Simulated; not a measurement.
# V_O-V_Y (−2) in a 36-atom cell of YOF (R-3m)

One charge state (−2) of a complex in YOF (R-3m), run in a cell of 36 host atoms with 1 O and 1 Y taken out.

Method: plane-wave PAW DFT, PBEsol; relaxation and single points of a defect supercell at fixed charge in a uniform background.

## (1) Set-up

The cell holds 34 atoms: 11 Y, 11 O and 12 F. Cell: a = 7.548 Å, b = 11.323 Å, c = 6.641 Å, α = 73.5°, β = 73.5°, γ = 60.0°. It derives from YOF (space group R-3m). Nearest the centre at fractional (0.280, 0.520, 0.819): O8 at 2.26 Å, F28 at 2.30 Å, F16 at 2.30 Å, Y7 at 2.76 Å, Y2 at 2.90 Å, Y24 at 2.90 Å, O25 at 2.90 Å, O13 at 2.90 Å. The cell carries charge −2.

Coordinates:

```xyz
34
Lattice="-3.7742 6.5371 0.0000 -11.3226 0.0000 0.0000 -1.8871 1.0895 6.2730" Properties=species:S:1:pos:R:3 pbc="T T T"
Y    -1.8871    1.0895    1.4039
Y    -5.6613    3.2685    4.8691
O    -3.7742    2.1790    5.4236
O    -3.7742    2.1790    0.8494
F    -5.6613    3.2685    2.4492
F    -1.8871    1.0895    3.8238
Y    -5.6613    1.0895    1.4039
O    -7.5484    2.1790    0.8494
F    -9.4355    3.2685    2.4492
F    -5.6613    1.0895    3.8238
Y    -9.4355    1.0895    1.4039
Y   -13.2096    3.2685    4.8691
O   -11.3226    2.1790    5.4236
O   -11.3226    2.1790    0.8494
F   -13.2096    3.2685    2.4492
F    -9.4355    1.0895    3.8238
Y    -3.7742    4.3581    1.4039
Y    -7.5484    6.5371    4.8691
O    -5.6613    5.4476    5.4236
O    -5.6613    5.4476    0.8494
F    -7.5484    6.5371    2.4492
F    -3.7742    4.3581    3.8238
Y    -7.5484    4.3581    1.4039
Y   -11.3226    6.5371    4.8691
O    -9.4355    5.4476    5.4236
O    -9.4355    5.4476    0.8494
F   -11.3226    6.5371    2.4492
F    -7.5484    4.3581    3.8238
Y   -11.3226    4.3581    1.4039
Y   -15.0967    6.5371    4.8691
O   -13.2096    5.4476    5.4236
O   -13.2096    5.4476    0.8494
F   -15.0967    6.5371    2.4492
F   -11.3226    4.3581    3.8238
```

The host's dielectric constants go in as inputs: (3.57, 3.57, 3.31) for the electrons alone, (13.25, 13.25, 12.58) with the ions, computed on the host (DFPT, PBEsol).

The cell's shortest repeat is 6.6 Å.

Spin is on, and the cell's moment is fixed at 1 μB.

## (2) Relaxing the atoms, PBEsol

The atoms start from small random displacements. Forces are taken at the zone centre alone. The cell holds 2 electrons more than the neutral one, with a uniform background that keeps it neutral on the whole. The electron count is odd, so at least one spin is unpaired; this run locks the moment at 1 μB.

qm2_M1.relax/input.yaml

```yaml
crystal:
  lattice:
    - [-1.8870926, 3.26854026, 0.0]
    - [-3.7741852, 0.0, 0.0]
    - [-1.8870926, 1.08951342, 6.27299345]
  atoms:
    - { symbol: "Y", position: [0.25873487, 0.25873487, 0.22379538] }
    - { symbol: "Y", position: [0.74126513, 0.74126513, 0.77620462] }
    - { symbol: O, position: [0.378469, 0.378469, 0.86459301] }
    - { symbol: O, position: [0.621531, 0.621531, 0.13540699] }
    - { symbol: F, position: [0.86985517, 0.86985517, 0.3904345] }
    - { symbol: F, position: [0.13014483, 0.13014483, 0.6095655] }
  supercell: [2, 3, 1]
  defects: [{ vacancy: 8 }, { vacancy: 7 }]
total_charge: -2
basis:
  ecutwfc: 420
  xc_grid: 2
hamiltonian:
  xc: pbesol
kpoints:
  mp_grid: { grid: [1, 1, 1] }
magnetization:
  spin_polarized: true
  initial_magnetization: 1
  spin_locking: { lock_magnetization: hard }
scf:
  occupations: { method: fixed }
  max_iter: 80
output:
  forces: true
  charged_corrections:
    epsilon: [3.57, 3.57, 3.31]
    static_epsilon: [13.25, 13.25, 12.58]
    defect_position: [0.280101, 0.520067, 0.819394]
relax:
  f_tol: 0.02
  max_steps: 80
  random_displacement: { seed: 2987 }
checkpoint:
  write: "../qm2_M1.relax.run"
  compress: false
  write_wavefunctions: true
  write_every: 100000
```

The run is started by

```console
$ dft run input.yaml --threads 2 --pin off --max-ram 3768MiB --backend cpu --events-out ev --progress --plain --runs-dir out
```

Numbers of over 12 decimals in the logs are rounded to 6 here.

Output:

```text
[... repeated set-up lines and file paths are left out, and long positions are rounded to six places ...]
Engine: dft, aarch64-unknown-linux-gnu
Pseudopotentials: kind: paw
Pseudopotential: Y, paw, valence charge 11, recommended cutoff 420 eV (normal), Y.paw
Pseudopotential: O, paw, valence charge 6, recommended cutoff 420 eV (normal), O.paw
Pseudopotential: F, paw, valence charge 7, recommended cutoff 420 eV (normal), F.paw
Functional definition: PBEsol
  exchange = pbesol_x
  correlation = pbesol_c
Crystal: 34 atoms, lattice volume = 464.305 Å³
Basis set: ecut = 420 eV, 9063 PW (Γ), exchange–correlation on 108×160×90 points (8 copies of the dense FFT grid, shifted against one another)
Bands: 171, of which v1, the nominal top of the filled ones, is band 137 counted from 1 (136 counted from 0)
Symmetry: 1 space group operations
k-points: 1
Non-local potential: Y, projectors of the file, l = 0: 3, l = 1: 2, l = 2: 2, l = 3: 1
Non-local potential: O, projectors of the file, l = 0: 2, l = 1: 2, l = 2: 1
Non-local potential: F, projectors of the file, l = 0: 2, l = 1: 2, l = 2: 1
PAW form: soft (Blöchl's): semilocal exchange-correlation on the pseudo side does not see the compensation charge
PAW frozen core: Y, regenerated for the run's functional, and the local potential with it (the file was generated under x = pbe(κ = 0.804, μ = 0.219515), c = pbe(β = 0.066725))
PAW frozen core: O, regenerated for the run's functional, and the local potential with it (the file was generated under x = pbe(κ = 0.804, μ = 0.219515), c = pbe(β = 0.066725))
PAW frozen core: F, regenerated for the run's functional, and the local potential with it (the file was generated under x = pbe(κ = 0.804, μ = 0.219515), c = pbe(β = 0.066725))
PAW one-centre angular grid: Y, 590 points (default); XC on 64 Gauss nodes
PAW one-centre angular grid: O, 110 points (default); XC on 64 Gauss nodes
PAW one-centre angular grid: F, 110 points (default); XC on 64 Gauss nodes
Initial density: superposition of atomic densities (chi_scale 0.1, normalization cell, long waves kept (reshape's long-wave potential 0.65 eV rms))
Starting moments: Σ|m| = 1 μB on 34 of 34 sites
Initial wavefunctions: pseudopotential atomic-orbital guess
Functional: x = pbesol(κ = 0.804, μ = 0.123457), c = pbesol(β = 0.046)
SCF iter   1: F=—  HF=-57648.225106 eV  |F-HF|=—  |Δ(HF+E_count)|=         —  Δρ=1.69e-1 (↑1.66e-1 ↓1.69e-1)  dr2=9.04e2  dr2_m=9.74e-2  M=1.000 μB ∫|m|=1.042 μB  β_m=0.30  ethr=3.10e-3  ⟨swp⟩=7.0  Hψ=1218  notcnv=0  defer=64
preconditioner: auto → Resta (q_TF=auto, 2.497 Å⁻¹)  ε∞=4.3  [insulator: Δε(μ)=0.094 eV  Ē_g=14.804 eV  n_scr=120 (ndim 8)  ℏωp=26.9 eV  f_vac=0.012  ε∞_Penn≈4.3]
spin=Collinear: Resta preconditioning applied to the charge; magnetization (m = ρ↑ − ρ↓) channel mixes plain (no charge-response kernel on spin).
SCF iter   2: F=—  HF=-57581.635277 eV  |F-HF|=—  |Δ(HF+E_count)|=    6.66e1  Δρ=5.68e-2 (↑5.45e-2 ↓5.68e-2)  dr2=5.49e1  dr2_m=9.22e-2  M=1.000 μB ∫|m|=1.036 μB  β_m=0.29  ethr=3.10e-3  ⟨swp⟩=4.0  Hψ=1149  notcnv=0  defer=64
SCF iter   3: F=—  HF=-57571.769276 eV  |F-HF|=—  |Δ(HF+E_count)|=    9.87e0  Δρ=3.09e-2 (↑2.93e-2 ↓3.09e-2)  dr2=2.31e1  dr2_m=5.43e-2  M=1.000 μB ∫|m|=1.033 μB  β_m=0.57  ethr=3.10e-3  ⟨swp⟩=3.0  Hψ=630  notcnv=0  defer=64
SCF iter   4: F=—  HF=-57565.657595 eV  |F-HF|=—  |Δ(HF+E_count)|=    6.11e0  Δρ=9.91e-3 (↑9.91e-3 ↓9.52e-3)  dr2=2.91e0  dr2_m=4.97e-3  M=1.000 μB ∫|m|=1.031 μB  β_m=0.71  ethr=3.10e-3  ⟨swp⟩=3.0  Hψ=652  notcnv=0  defer=65
SCF iter   5: F=—  HF=-57565.062213 eV  |F-HF|=—  |Δ(HF+E_count)|=   5.95e-1  Δρ=6.58e-3 (↑6.58e-3 ↓6.47e-3)  dr2=7.87e-1  dr2_m=1.14e-3  M=1.000 μB ∫|m|=1.046 μB  β_m=0.62  ethr=1.07e-3  ⟨swp⟩=4.0  Hψ=748  notcnv=0  defer=62
SCF iter   6: F=—  HF=-57564.930718 eV  |F-HF|=—  |Δ(HF+E_count)|=   1.31e-1  Δρ=2.40e-3 (↑2.32e-3 ↓2.40e-3)  dr2=1.85e-1  dr2_m=5.93e-4  M=1.000 μB ∫|m|=1.041 μB  β_m=0.79  ethr=2.88e-4  ⟨swp⟩=2.0  Hψ=595  notcnv=0  defer=65
SCF iter   7: F=—  HF=-57564.916759 eV  |F-HF|=—  |Δ(HF+E_count)|=   1.40e-2  Δρ=1.72e-3 (↑1.69e-3 ↓1.72e-3)  dr2=6.78e-2  dr2_m=5.03e-5  M=1.000 μB ∫|m|=1.040 μB  β_m=0.70  ethr=6.77e-5  ⟨swp⟩=3.5  Hψ=438  notcnv=0  defer=65
SCF iter   8: F=—  HF=-57564.908212 eV  |F-HF|=—  |Δ(HF+E_count)|=   8.55e-3  Δρ=8.54e-4 (↑8.30e-4 ↓8.54e-4)  dr2=2.03e-2  dr2_m=2.02e-5  M=1.000 μB ∫|m|=1.040 μB  β_m=0.63  ethr=2.49e-5  ⟨swp⟩=2.0  Hψ=433  notcnv=0  defer=65
SCF iter   9: F=—  HF=-57564.905295 eV  |F-HF|=—  |Δ(HF+E_count)|=   2.92e-3  Δρ=3.81e-4 (↑3.62e-4 ↓3.81e-4)  dr2=7.01e-3  dr2_m=7.19e-6  M=1.000 μB ∫|m|=1.040 μB  β_m=0.77  ethr=7.43e-6  ⟨swp⟩=2.0  Hψ=511  notcnv=0  defer=65
SCF iter  10: F=—  HF=-57564.904425 eV  |F-HF|=—  |Δ(HF+E_count)|=   8.70e-4  Δρ=2.11e-4 (↑2.08e-4 ↓2.11e-4)  dr2=5.90e-4  dr2_m=5.73e-7  M=1.000 μB ∫|m|=1.040 μB  β_m=0.75  ethr=2.57e-6  ⟨swp⟩=2.5  Hψ=464  notcnv=0  defer=65
SCF iter  11: F=—  HF=-57564.904380 eV  |F-HF|=—  |Δ(HF+E_count)|=   4.50e-5  Δρ=5.71e-5 (↑5.62e-5 ↓5.71e-5)  dr2=5.67e-5  dr2_m=1.26e-7  M=1.000 μB ∫|m|=1.040 μB  β_m=0.78  ethr=2.16e-7  ⟨swp⟩=2.0  Hψ=508  notcnv=0  defer=65
SCF iter  12: F=—  HF=-57564.904396 eV  |F-HF|=—  |Δ(HF+E_count)|=   1.61e-5  Δρ=4.62e-5 (↑4.62e-5 ↓4.55e-5)  dr2=3.06e-5  dr2_m=3.04e-8  M=1.000 μB ∫|m|=1.040 μB  β_m=0.65  ethr=2.08e-8  ⟨swp⟩=3.0  Hψ=525  notcnv=0  defer=65
SCF iter  13: F=-57564.904394 eV  HF=-57564.904393 eV  |F-HF|=1.65e-6  |Δ(HF+E_count)|=   2.86e-6  Δρ=1.24e-5 (↑1.23e-5 ↓1.24e-5)  dr2=2.76e-6  dr2_m=2.22e-8  M=1.000 μB ∫|m|=1.040 μB  ethr=3.66e-9  ⟨swp⟩=3.0  Hψ=956  notcnv=0
SCF 1 converged in 13 iterations: F = -57564.904394 eV  dr2 = 2.76e-6
  greatest PAW one-centre occupation: 0.993 electrons in one spin orbital (limit 2), on the Y atom at site 10 (counted from 0), in its partial waves of l = 0
relax step   1: F+E_penalty+E_count = -57564.90439447 eV  Δ(F+E_penalty+E_count) = +0.000e0 eV  max|allowed force component| = 3.529e0 eV/Å  Δτ_max = 0.0000 Å  (13 SCF iters, dr2 threshold 1.00e-5 eV, accepted)
[... the SCF cycles and remarks between the steps are left out from here to the last step ...]
relax step   2: F+E_penalty+E_count = -57567.58811536 eV  Δ(F+E_penalty+E_count) = -2.684e0 eV  max|allowed force component| = 1.237e0 eV/Å  Δτ_max = 0.1930 Å  (7 SCF iters, dr2 threshold 1.00e-4 eV, accepted)
relax step   3: F+E_penalty+E_count = -57567.83905959 eV  Δ(F+E_penalty+E_count) = -2.509e-1 eV  max|allowed force component| = 8.076e-1 eV/Å  Δτ_max = 0.2000 Å  (6 SCF iters, dr2 threshold 9.57e-5 eV, accepted)
[...]
SCF iter   6: F=—  HF=-57567.974902 eV  |F-HF|=—  |Δ(HF+E_count)|=   2.78e-8  Δρ=2.95e-6 (↑2.86e-6 ↓2.95e-6)  dr2=1.31e-7  dr2_m=5.28e-10  M=1.000 μB ∫|m|=1.045 μB  β_m=0.69  ethr=3.66e-11  ⟨swp⟩=4.5  Hψ=1035  notcnv=0
SCF iter   7: F=-57567.974902 eV  HF=-57567.974902 eV  |F-HF|=6.09e-9  |Δ(HF+E_count)|=   2.09e-8  Δρ=9.86e-7 (↑9.51e-7 ↓9.86e-7)  dr2=1.34e-8  dr2_m=1.50e-10  M=1.000 μB ∫|m|=1.045 μB  ethr=3.66e-11  ⟨swp⟩=4.0  Hψ=828  notcnv=0
SCF 7 converged in 7 iterations: F = -57567.974902 eV  dr2 = 1.34e-8
relax step   7: F+E_penalty+E_count = -57567.97490181 eV  Δ(F+E_penalty+E_count) = -6.239e-4 eV  max|allowed force component| = 1.220e-2 eV/Å  Δτ_max = 0.0144 Å  (7 SCF iters, accepted)
NSCF: frozen V_eff on 1 k-points
the band table was solved once a step of the walk had ended and its energy, with any forces and stress, was formed, with the checks that follow a solve (1606 applications of the Hamiltonian). They found nothing against the state; [...]
SCF converged after 7 iterations
Stability checked in part: among states of this total moment the steps that led to this state did not find it unstable. No probe was made; neither looks for a lower state of another moment (fixed_total_moment; see scf.lower_state_search)
Magnetization: 1.0000 μB (137.0000 up, 136.0000 down)
Absolute magnetization: 1.0458 μB (∫|ρ↑−ρ↓|, with the PAW one-centre terms)
Spin contamination: 0.0014 ħ² per cell (⟨S²⟩ above its minimum at these occupations)
Per-site moments (μB) at R_I (Å): [(0.000724334, 0.898715), (0.040040, 0.905899), (-0.000380033, 0.923105), [... 31 left out ...]
Free energy (F): -57567.974902 eV
Harris-Foulkes:  -57567.974902 eV  (|F-HF|=6.09e-9)
Internal energy: -57567.974902 eV  (E = F + TS)
E sigma→0 (E₀):  -57567.974902 eV
Fermi energy:    10.491619 (↑ 10.491619, ↓ 7.569384) eV
--- Per-component energies (eV) ---
  E_band       = -1382.591270
  E_kinetic    = 7825.619645
  E_local      = -17637.340999  (includes V_loc(G=0)·N_el)
  E_nonlocal   = 1983.851881
  E_hartree    = 6360.945451
  E_xc         = -3680.693174
  E_vxc        = -4487.167992  (∫ρ·V_xc dr)
  E_paw        = -34512.852303  (= ΣΔE_a)
  E_vpaw       = -1789.496993  (= ΣTr[D̂ρ^β])
  E_aug_tail   = 0.051748  (compensation charges beyond the density's cutoff)
  E_ewald      = -17910.091130
  E_core_change = 2.533979  (= ΣΔE_core)
  E_smearing   = -0.000000  (= −TS)
  E_closure    = -0.000000  (closes the sum)
  E_deformation_potential = -34.492836  (in the stress; not in F)
  Σ components = -57567.974902   (vs F -57567.974902, Δ=0.00e0)
--- Forces (eV/Å), atoms counted from 1 ---
  atom   1  Y      0.01220549     0.00679459     0.00291745
  atom   2  Y     -0.00306686    -0.00386874     0.00403319
  atom   3  O      0.00160889    -0.00021340     0.00303747
  atom   4  O     -0.00433931     0.00066477    -0.00166008
  atom   5  F     -0.00331170    -0.00193668    -0.00041559
  atom   6  F      0.00108842    -0.00060794    -0.00027412
  atom   7  Y      0.00332485    -0.00075813     0.00218013
  atom   8  O     -0.00054435     0.00032144    -0.00536090
  atom   9  F     -0.00042909     0.00296076     0.00508302
  atom  10  F     -0.00600286     0.00239913    -0.00037590
  atom  11  Y      0.00260769    -0.00231409    -0.00527690
  atom  12  Y      0.00008854    -0.00052468     0.00222552
  atom  13  O     -0.00353210    -0.00285034    -0.00232589
  atom  14  O     -0.00462119    -0.00221905     0.00247479
  atom  15  F      0.00461983     0.00048559     0.00003741
  atom  16  F     -0.00106683     0.00559720    -0.00428362
  atom  17  Y      0.00860119    -0.00114812     0.00050063
  atom  18  Y      0.00177879    -0.01073179    -0.00885852
  atom  19  O     -0.00742006    -0.00441378    -0.00449310
  atom  20  O     -0.00418738     0.00433019    -0.00128338
  atom  21  F      0.00471882    -0.00060806    -0.00273274
  atom  22  F     -0.00050351     0.00142892     0.00140210
  atom  23  Y     -0.00330263    -0.00169757     0.00087048
  atom  24  Y     -0.00383366     0.01060977     0.00102913
  atom  25  O     -0.00556226     0.00012316     0.00702182
  atom  26  O      0.00340787    -0.00547417    -0.00013738
  atom  27  F      0.00126969    -0.00103242     0.00101970
  atom  28  F      0.00399459     0.00355004     0.00105259
  atom  29  Y      0.00510369    -0.00125715    -0.00260690
  atom  30  Y     -0.00111199    -0.00097271     0.00546694
  atom  31  O      0.00958951     0.00333126    -0.00235111
  atom  32  O     -0.00539179    -0.00457356     0.00151100
  atom  33  F     -0.00577792     0.00450312    -0.00117915
  atom  34  F      0.00001974     0.00008260     0.00172751
  max |Σ_I F_I| component: 2.44e-5 eV/Å
--- Charged-cell corrections in eV (Makov–Payne, q = -2.000 e, ε = [13.250, 13.250, 12.580]) ---
  F (periodic)     = -57567.974902  (uncorrected; the corrections below are reported, never added to it)
  E_corr1          = +0.782374  (monopole, q²α_M/2ε̄L, of the cell on which ε is isotropic)
  F Makov-Payne    = -57567.192528  (F + E_corr1; no measured alignment; for a localised charge, not one spread in a band: unchecked)
  no potential alignment in this run, which stands beside a crystal: run the host's input off dft write-host-input, and read the two finished runs by dft place-levels (neither reads a slab, a wire or a sheet, whose cell leaves a vacuum)
--- Band table (eV) ---
  k-point 0 ↑: bands = ["-32.6145", "-32.4243", "-32.3817", "-32.2959", [... 163 left out ...] "15.1231", "15.2180", "15.3439", "15.5226"]
  k-point 0 ↓: bands = ["-32.5646", "-32.4229", "-32.3800", "-32.2814", [... 163 left out ...] "15.1713", "15.2698", "15.4879", "15.5487"]
--- Relaxed structure (7 steps of the walk, 7 accepted, 0 SCFs on fresh bases) ---
  F+E_penalty+E_count = -57567.97490181 eV   max|allowed force component| = 1.220e-2 eV/Å
  atoms:
    - { symbol: Y, position: [0.128673, 0.088881, 0.218931] }
    - { symbol: Y, position: [0.386008, 0.238305, 0.765854] }
    - { symbol: O, position: [0.189392, 0.127092, 0.854468] }
    - { symbol: O, position: [0.308722, 0.215189, 0.114975] }
    - { symbol: F, position: [0.439443, 0.275605, 0.382599] }
    - { symbol: F, position: [0.057859, 0.043967, 0.599257] }
    - { symbol: Y, position: [0.132702, 0.419176, 0.230125] }
    - { symbol: O, position: [0.302715, 0.533054, 0.163308] }
    - { symbol: F, position: [0.448429, 0.622668, 0.362150] }
    - { symbol: F, position: [0.089881, 0.385469, 0.609788] }
    - { symbol: Y, position: [0.137707, 0.744493, 0.226437] }
    - { symbol: Y, position: [0.364684, 0.911978, 0.780900] }
    - { symbol: O, position: [0.169615, 0.813116, 0.886156] }
    - { symbol: O, position: [0.309041, 0.879956, 0.145322] }
    - { symbol: F, position: [0.421837, 0.974815, 0.392694] }
    - { symbol: F, position: [0.040835, 0.713655, 0.607513] }
    - { symbol: Y, position: [0.635626, 0.080396, 0.221256] }
    - { symbol: Y, position: [0.863003, 0.251488, 0.775693] }
    - { symbol: O, position: [0.697169, 0.118456, 0.869733] }
    - { symbol: O, position: [0.811244, 0.205638, 0.138391] }
    - { symbol: F, position: [0.950364, 0.290830, 0.397596] }
    - { symbol: F, position: [0.571999, 0.039080, 0.614299] }
    - { symbol: Y, position: [0.623745, 0.423926, 0.210738] }
    - { symbol: Y, position: [0.849993, 0.589400, 0.768944] }
    - { symbol: O, position: [0.717713, 0.448721, 0.864662] }
    - { symbol: O, position: [0.824174, 0.539888, 0.124967] }
    - { symbol: F, position: [0.925468, 0.620922, 0.390118] }
    - { symbol: F, position: [0.580057, 0.352823, 0.592730] }
    - { symbol: Y, position: [0.626909, 0.748500, 0.230018] }
    - { symbol: Y, position: [0.881492, 0.903570, 0.781792] }
    - { symbol: O, position: [0.680595, 0.793547, 0.874036] }
    - { symbol: O, position: [0.802811, 0.870118, 0.146172] }
    - { symbol: F, position: [0.932606, 0.958024, 0.385875] }
    - { symbol: F, position: [0.563131, 0.726268, 0.600941] }
```

Run time: 59 s. Hardware: 2 threads of Arm Neoverse V1, shared host; peak memory 0.8 GiB.

Step by step:

```csv
step,energy less that of the first step (eV),largest force component (eV/Å)
1,0.0000,3.5294
2,-2.6837,1.2374
3,-2.9347,0.8076
4,-2.9609,0.3591
5,-3.0621,0.0963
6,-3.0699,0.0282
7,-3.0705,0.0122
```

The atoms that moved most (Å, from the sites as typed, ahead of the random displacement, the mean shift of all atoms taken out):

```csv
atom,dx,dy,dz,length
F28,0.243,0.076,-0.100,0.274
O13,-0.199,-0.109,0.141,0.267
F10,-0.196,0.159,0.007,0.252
O8,0.060,-0.026,0.181,0.192
F15,-0.163,-0.087,0.020,0.186
O25,0.012,0.182,0.006,0.183
F9,0.007,0.054,-0.172,0.180
F16,0.052,-0.165,-0.007,0.173
```

The relaxed structure:

```xyz
34
Lattice="-3.7742 6.5371 0.0000 -11.3226 0.0000 0.0000 -1.8871 1.0895 6.2730" Properties=species:S:1:pos:R:3 pbc="T T T"
Y    -1.9051    1.0797    1.3734
Y    -5.6003    3.3578    4.8042
O    -3.7663    2.1690    5.3601
O    -3.8186    2.1434    0.7212
F    -5.5011    3.2895    2.4000
F    -1.8470    1.0311    3.7591
Y    -5.6812    1.1182    1.4436
O    -7.4862    2.1568    1.0244
F    -9.4261    3.3260    2.2718
F    -5.8545    1.2519    3.8252
Y    -9.3766    1.1469    1.4204
Y   -13.1759    3.2348    4.8986
O   -11.5190    2.0743    5.5589
O   -11.4040    2.1786    0.9116
F   -13.3705    3.1854    2.4634
F    -9.3810    0.9288    3.8109
Y    -3.7268    4.3962    1.3879
Y    -7.5684    6.4866    4.8659
O    -5.6137    5.5050    5.4558
O    -5.6513    5.4539    0.8681
F    -7.6301    6.6458    2.4941
F    -3.7606    4.4085    3.8535
Y    -7.5517    4.3071    1.3220
Y   -11.3326    6.3942    4.8236
O    -9.4211    5.6338    5.4240
O    -9.4593    5.5238    0.7839
F   -11.2595    6.4749    2.4472
F    -7.3026    4.4377    3.7182
Y   -11.2751    4.3488    1.4429
Y   -15.0329    6.6142    4.9042
O   -13.2031    5.4014    5.4828
O   -13.1578    5.4073    0.9169
F   -15.0953    6.5169    2.4206
F   -11.4826    4.3360    3.7697
```

The largest force component ends at 0.0122 eV/Å, within the tolerance of 0.02 eV/Å. The energy fell by 3.07 eV, counted from the randomly displaced start.

The atoms nearest to the centre after the run:

```csv
atom,distance (Å)
O8,2.388
F16,2.404
F28,2.525
Y7,2.785
Y2,2.979
Y24,3.031
O25,3.068
F9,3.076
O13,3.124
```

[end of part 1 of 2]

[Logs are printed without paths, hosts, clocks, repeated set-up lines and the standing remarks that a program may print on its own settings, such as how far it seeks lower states.]

[Hosts, paths, dates, database ids (printed as entryN), source tags and the programs' standing remarks are cut or masked in the printed files.]

[A defect's name tells the site on which it was built; relaxed atoms can leave that site.]

[For some hosts the program warned that the k-mesh of the response run may be too coarse for force constants and the static dielectric constant; such warnings are not shown here.]
